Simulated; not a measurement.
# V_N in AlN (P6_3mc), charge 0, part 2 of 2

How does the lattice of AlN (P6_3mc) respond to V_N at charge 0, and which states lie at the filling edge? The model is a cell of 96 host atoms with 1 N taken out.

Plane-wave PAW DFT, r2SCAN; relaxation and single points of a defect supercell.

So far: The structure; Geometry, r2SCAN.

**3. Single point on the relaxed structure**

Level of this step: plane-wave PAW DFT, r2SCAN; single point of a neutral defect supercell on the structure relaxed with r2SCAN; PAW set soft_1.

The relaxed structure is kept and the sampling changed to a 2×2×2 shifted mesh. This run also reports how far each state near the gap is spread, and the spin density at the nuclei.

The sampling is now a 2×2×2 shifted mesh.

File q0_M1.point/input.yaml:

```yaml
crystal:
  checkpoint: "../q0_M1.relax.run"
  host: checkpoint
basis:
  ecutwfc: 500
  xc_grid: 2
hamiltonian:
  xc: r2scan
  pseudopotentials: { kind: paw, paw: { folder: soft_1 } }
kpoints:
  mp_grid: { grid: [2, 2, 2], shift: [0.5, 0.5, 0.5] }
magnetization:
  spin_polarized: true
  initial_magnetization: 1
  spin_locking: { lock_magnetization: hard }
scf:
  occupations: { method: fermi_dirac, width: 0.01 }
  max_iter: 60
output:
  forces: true
  eigenvalues: true
  charged_corrections:
    epsilon: [4.49, 4.49, 4.72]
    static_epsilon: [8.15, 8.15, 9.65]
    defect_position: [0.666667, 0.5, 0.440398]
  eigenstates: { localisation: true }
  populations: true
  efg: {}
checkpoint:
  read: "../q0_M1.relax.run"
  write: "../q0_M1.point.run"
  compress: false
  write_wavefunctions: false
  write_every: 100000
```

The run is started by

```bash
> dft run input.yaml --threads 8 --pin off --max-ram 15073MiB --backend cpu --events-out ev --progress --plain --runs-dir out
```

Numbers of over 12 decimals in the logs are rounded to 6 here.

Log:

```text
[...]
crystal.checkpoint: the structure is that of <dir>, a `relax` run, at its step 7: its result, under r2scan at a charge of 0 e; 95 atoms read, 0 with a starting moment; crystal.structure_sha256 for this input is
[...]
Crystal: 95 atoms, lattice volume = 998.542 Å³
Basis set: ecut = 500 eV, 25363 PW (Γ), exchange–correlation on 160×160×150 points (8 copies of the dense FFT grid, shifted against one another)
Bands: 285, of which v1, the nominal top of the filled ones, is band 190 counted from 1 (189 counted from 0)
Symmetry: 1 space group operations
[...]
k-points: 4 of 8 (time reversal used)
[...]
Stability of the state it starts from, as read at its close in the collinear treatment: not read, because the mixer in use, unlike msr1, does not test its closes by its own steps (another_mixer); its run was given moments
Starting moments: Σ|m| = 1 μB on 95 of 95 sites; this step starts from the density that it was given
[...]
SCF iter   8: F=-44176.035624 eV  HF=-44176.035624 eV  |F-HF|=1.08e-9  |Δ(HF+E_count)|=   4.05e-8  Δρ=5.80e-7 (↑5.32e-7 ↓5.80e-7)  dr2=1.02e-8  dr2_τ=5.59e-11  dr2_m=3.07e-10  M=1.000 μB ∫|m|=1.208 μB  ethr=1.71e-11  ⟨swp⟩=3.8  Hψ=4974  notcnv=0
SCF 1 converged in 8 iterations: F = -44176.035624 eV  dr2 = 1.02e-8
[...]
this state was not tested for a lower state beside it, because the mixer in use, unlike msr1, does not test its closes by its own steps (another_mixer; see scf.mixing.algorithm and scf.lower_state_search)
SCF converged after 8 iterations
Magnetization: 1.0000 μB (190.0000 up, 189.0000 down)
Absolute magnetization: 1.2170 μB (∫|ρ↑−ρ↓|, with the PAW one-centre terms)
[...]
Per-site moments (μB) at R_I (Å): [(1.2828310692924716e-5, 0.778807), (2.4501845965514767e-5, 0.777518), (-0.000435193, 0.776744), [... 92 left out ...]
Free energy (F): -44176.035624 eV
[...]
Internal energy: -44176.035624 eV  (E = F + TS)
E sigma→0 (E₀):  -44176.035624 eV
Fermi energy:    10.803374 (↑ 10.810555, ↓ 9.395570) eV
[...]
--- Forces (eV/Å), atoms counted from 1 ---
  atom   1  Al    -0.00271530    -0.00445118    -0.00390285
  atom   2  Al    -0.00007591    -0.00229254    -0.00297750
  [... 49 atoms left out ...]
  atom  52  Al     0.00296728    -0.00260619    -0.00588179
  [... 4 atoms left out ...]
  atom  57  N      0.00807917    -0.00174335     0.00309700
  [... 12 atoms left out ...]
  atom  70  N     -0.00334898     0.00549299    -0.00886958
  [... 3 atoms left out ...]
  atom  74  Al     0.00625214    -0.01325382    -0.00351177
  [... 2 atoms left out ...]
  atom  77  Al     0.00473622    -0.00021018     0.00447428
  atom  78  Al    -0.01713863    -0.00657832     0.00517833
  atom  79  N     -0.00464566    -0.00409228     0.00392706
  [... 2 atoms left out ...]
  atom  82  N     -0.00250630     0.00649271     0.00230763
  atom  83  N      0.00325682     0.01032402    -0.00333101
  [... 1 atom left out ...]
  atom  85  Al     0.00219738     0.00144520     0.00034386
  [... 10 atoms left out ...]
  max |Σ_I F_I| component: 1.17e-2 eV/Å
--- PAW observables at the nuclei: V_zz in 10²¹ V/m², potentials from the cell's mean, atoms counted from 1 ---
  [... 102 lines on atoms farther from the defect left out ...]
  atom  52  Al V_zz =    +2.086670   η = 0.6118   by run symmetry: allowed
            electrostatic potential = -1230.346796 V   contact ρ = 10109.182908 e/Å³   contact ρ_s (e/Å³): all electrons +1.151953, valence +1.114730
  [... 8 lines on atoms farther from the defect left out ...]
  atom  57  N  V_zz =    +1.029982   η = 0.3583   by run symmetry: allowed
[...]
atom  70  N  V_zz =    +1.107856   η = 0.0805   by run symmetry: allowed
[...]
atom  74  Al V_zz =    +2.728876   η = 0.5030   by run symmetry: allowed
[...]
atom  77  Al V_zz =    +2.335249   η = 0.1611   by run symmetry: allowed
[...]
atom  78  Al V_zz =    +2.355391   η = 0.1628   by run symmetry: allowed
[...]
atom  79  N  V_zz =    +1.032259   η = 0.3453   by run symmetry: allowed
[...]
atom  82  N  V_zz =    +0.946788   η = 0.5645   by run symmetry: allowed
[...]
atom  83  N  V_zz =    +0.952185   η = 0.5600   by run symmetry: allowed
[...]
atom  85  Al V_zz =    +0.665275   η = 0.7212   by run symmetry: allowed
[...]
--- Band table (eV; the first three rows and the last of 8) ---
[...]
[... further k-points left out ...]
--- Löwdin populations: 95 sites ---
  site symbol       q [e]    m [muB]
     0     Al      1.8655     0.0001
     1     Al      1.8635     0.0001
  [... 49 atoms left out ...]
    51     Al      2.1333     0.1386
  [... 4 atoms left out ...]
    56      N      6.0498    -0.0015
  [... 12 atoms left out ...]
    69      N      6.0464    -0.0048
  [... 3 atoms left out ...]
    73     Al      2.1288     0.1721
  [... 2 atoms left out ...]
    76     Al      2.1469     0.1612
    77     Al      2.1461     0.1635
    78      N      6.0497    -0.0012
  [... 2 atoms left out ...]
    81      N      6.0535     0.0015
    82      N      6.0532     0.0012
  [... 1 atom left out ...]
    84     Al      1.8874     0.0069
  [... 10 atoms left out ...]
  spilling = 0.008527 (of n_electrons = 379.000000)
```

Wall time 2.6 min (8 threads of Arm Neoverse V2, shared host); peak memory 12 GiB.

Under r2SCAN at a 2×2×2 shifted mesh the largest force component on this structure is 0.02 eV/Å.

From eigenstates.tsv, first k-point; energies on the run's zero. The participation number counts the atoms that a state is spread over, of 95; bands count from 0.

| spin | band | energy (eV) | occupation | participation | largest share on | share |
| --- | --- | --- | --- | --- | --- | --- |
| down | 183 | 6.406 | 1.00 | 55.3 | N91 | 0.04 |
| down | 184 | 6.481 | 1.00 | 45.0 | N91 | 0.05 |
| down | 185 | 6.527 | 1.00 | 57.6 | N46 | 0.03 |
| down | 186 | 6.554 | 1.00 | 47.0 | N44 | 0.03 |
| down | 187 | 6.603 | 1.00 | 56.1 | N8 | 0.03 |
| down | 188 | 7.313 | 1.00 | 13.1 | Al77 | 0.13 |
| down | 189 | 11.500 | 0.00 | 13.0 | Al74 | 0.18 |
| down | 190 | 11.578 | 0.00 | 13.1 | Al52 | 0.15 |
| down | 191 | 11.636 | 0.00 | 11.5 | Al77 | 0.17 |
| down | 192 | 12.884 | 0.00 | 90.0 | N91 | 0.02 |
| down | 193 | 12.938 | 0.00 | 82.1 | Al64 | 0.02 |
| up | 184 | 6.465 | 1.00 | 45.2 | N91 | 0.05 |
| up | 185 | 6.521 | 1.00 | 57.4 | N44 | 0.03 |
| up | 186 | 6.550 | 1.00 | 46.2 | N44 | 0.03 |
| up | 187 | 6.596 | 1.00 | 55.4 | N8 | 0.03 |
| up | 188 | 7.045 | 1.00 | 15.9 | Al77 | 0.12 |
| up | 189 | 10.088 | 1.00 | 10.9 | Al78 | 0.15 |
| up | 190 | 11.506 | 0.00 | 13.2 | Al52 | 0.16 |
| up | 191 | 11.585 | 0.00 | 12.4 | Al77 | 0.15 |
| up | 192 | 12.811 | 0.00 | 63.3 | Al77 | 0.04 |
| up | 193 | 12.860 | 0.00 | 89.9 | N91 | 0.02 |
| up | 194 | 13.079 | 0.00 | 82.4 | Al74 | 0.03 |

Under r2SCAN at the first k-point of a 2×2×2 shifted mesh, the highest filled state is spin up, spread over 11 of 95 atoms, and the lowest empty one, 1.41 eV above it, is spin down, spread over 13 of 95 atoms.

Valence electrons by atom (Löwdin), nearest atoms first, with the excess over far atoms of the same element, which can also hold differences between inequivalent host sites (the log counts sites from 0):

| atom | distance from the centre (Å) | electrons | excess |
| --- | --- | --- | --- |
| Al52 | 1.86 | 2.133 | 0.268 |
| Al77 | 1.86 | 2.147 | 0.282 |
| Al78 | 1.87 | 2.146 | 0.281 |
| Al74 | 1.90 | 2.129 | 0.264 |
| N70 | 3.00 | 6.046 | -0.021 |
| N83 | 3.03 | 6.053 | -0.015 |
| N82 | 3.03 | 6.053 | -0.014 |
| N57 | 3.04 | 6.050 | -0.018 |

The largest moments in the atoms' spheres: N58 0.05, N95 0.03, N31 0.03, N80 0.03, N94 0.03, Al74 0.02 μB.

Contact couplings A = (2/3) μ0 ge μB gN μN ρs / (2S h), for each element's most abundant magnetic isotope:

| atom | isotope | distance from the centre (Å) | contact spin density (e/Å³) | A (MHz) |
| --- | --- | --- | --- | --- |
| Al74 | 27Al | 1.90 | 1.16 | 199.6 |
| Al52 | 27Al | 1.86 | 1.15 | 199.0 |
| Al78 | 27Al | 1.87 | 1.02 | 176.9 |
| Al77 | 27Al | 1.86 | 0.993 | 171.5 |
| N58 | 14N | 3.15 | 0.575 | 27.5 |
| Al64 | 27Al | 4.78 | 0.139 | 23.9 |
| N95 | 14N | 3.12 | 0.342 | 16.4 |
| Al29 | 27Al | 4.80 | 0.0944 | 16.3 |
| Al54 | 27Al | 4.80 | 0.0939 | 16.2 |
| N31 | 14N | 3.15 | 0.339 | 16.2 |

From the caveats of place-levels on the r2SCAN run of this state at a 2×2×2 shifted mesh, each cut to its opening words:

- charge 0 (1 μB): its displacements don't fall off away from the defect: farther atoms stand 0.014 Å off the host's places
- charge 0 (1 μB): flagged: stability check not made

**4. Results**

- charge: 0
- total moment: 1.00 μB, locked in the input
- energy gained in the first finished relaxation of this state as set up: 2.86 eV, from the randomly displaced start
- largest displacement from the ideal sites: 0.11 Å
- atoms nearest to the centre: Al 1.86, Al 1.86, Al 1.87, Al 1.90, N 3.00, N 3.03, N 3.03, N 3.04, N 3.04, Al 3.06 Å
- highest filled state at the first k-point: spin up, spread over 11 of 95 atoms
- lowest empty state at the first k-point: 1.41 eV above it, spin down, spread over 13 of 95 atoms
- largest contact hyperfine coupling: 200 MHz (27Al, Al74)

At charge 0 the cell relaxes by 2.86 eV from its start (a figure that depends in part on that start) in its first finished relaxation; after the last one (r2SCAN) atoms stand up to 0.11 Å from the ideal sites; at the first k-point the highest filled state is spread over 11 of 95 atoms and the lowest empty one lies 1.41 eV above it. place-levels (r2SCAN) holds charge 0 at 1 μB, and puts (+1/0) at 3.59 eV and (0/−1) at 4.16 eV above the valence top, with a gap of 4.87 eV. The energy fell by 2.860 eV from the randomly displaced start; against the sites as typed, Al77 ends farthest off, by 0.11 Å, once the mean shift is taken out. Keep in mind: r2SCAN makes the gap too small and tends to spread out bound carriers.

[Logs are printed without paths, hosts, clocks, repeated set-up lines and the standing remarks that a program may print on its own settings, such as how far it seeks lower states.]

[Hosts, paths, dates, database ids (printed as entryN), source tags and the programs' standing remarks are cut or masked in the printed files.]

[A defect's name tells the site on which it was built; relaxed atoms can leave that site.]

[For some hosts the program warned that the k-mesh of the response run may be too coarse for force constants and the static dielectric constant; such warnings are not shown here.]
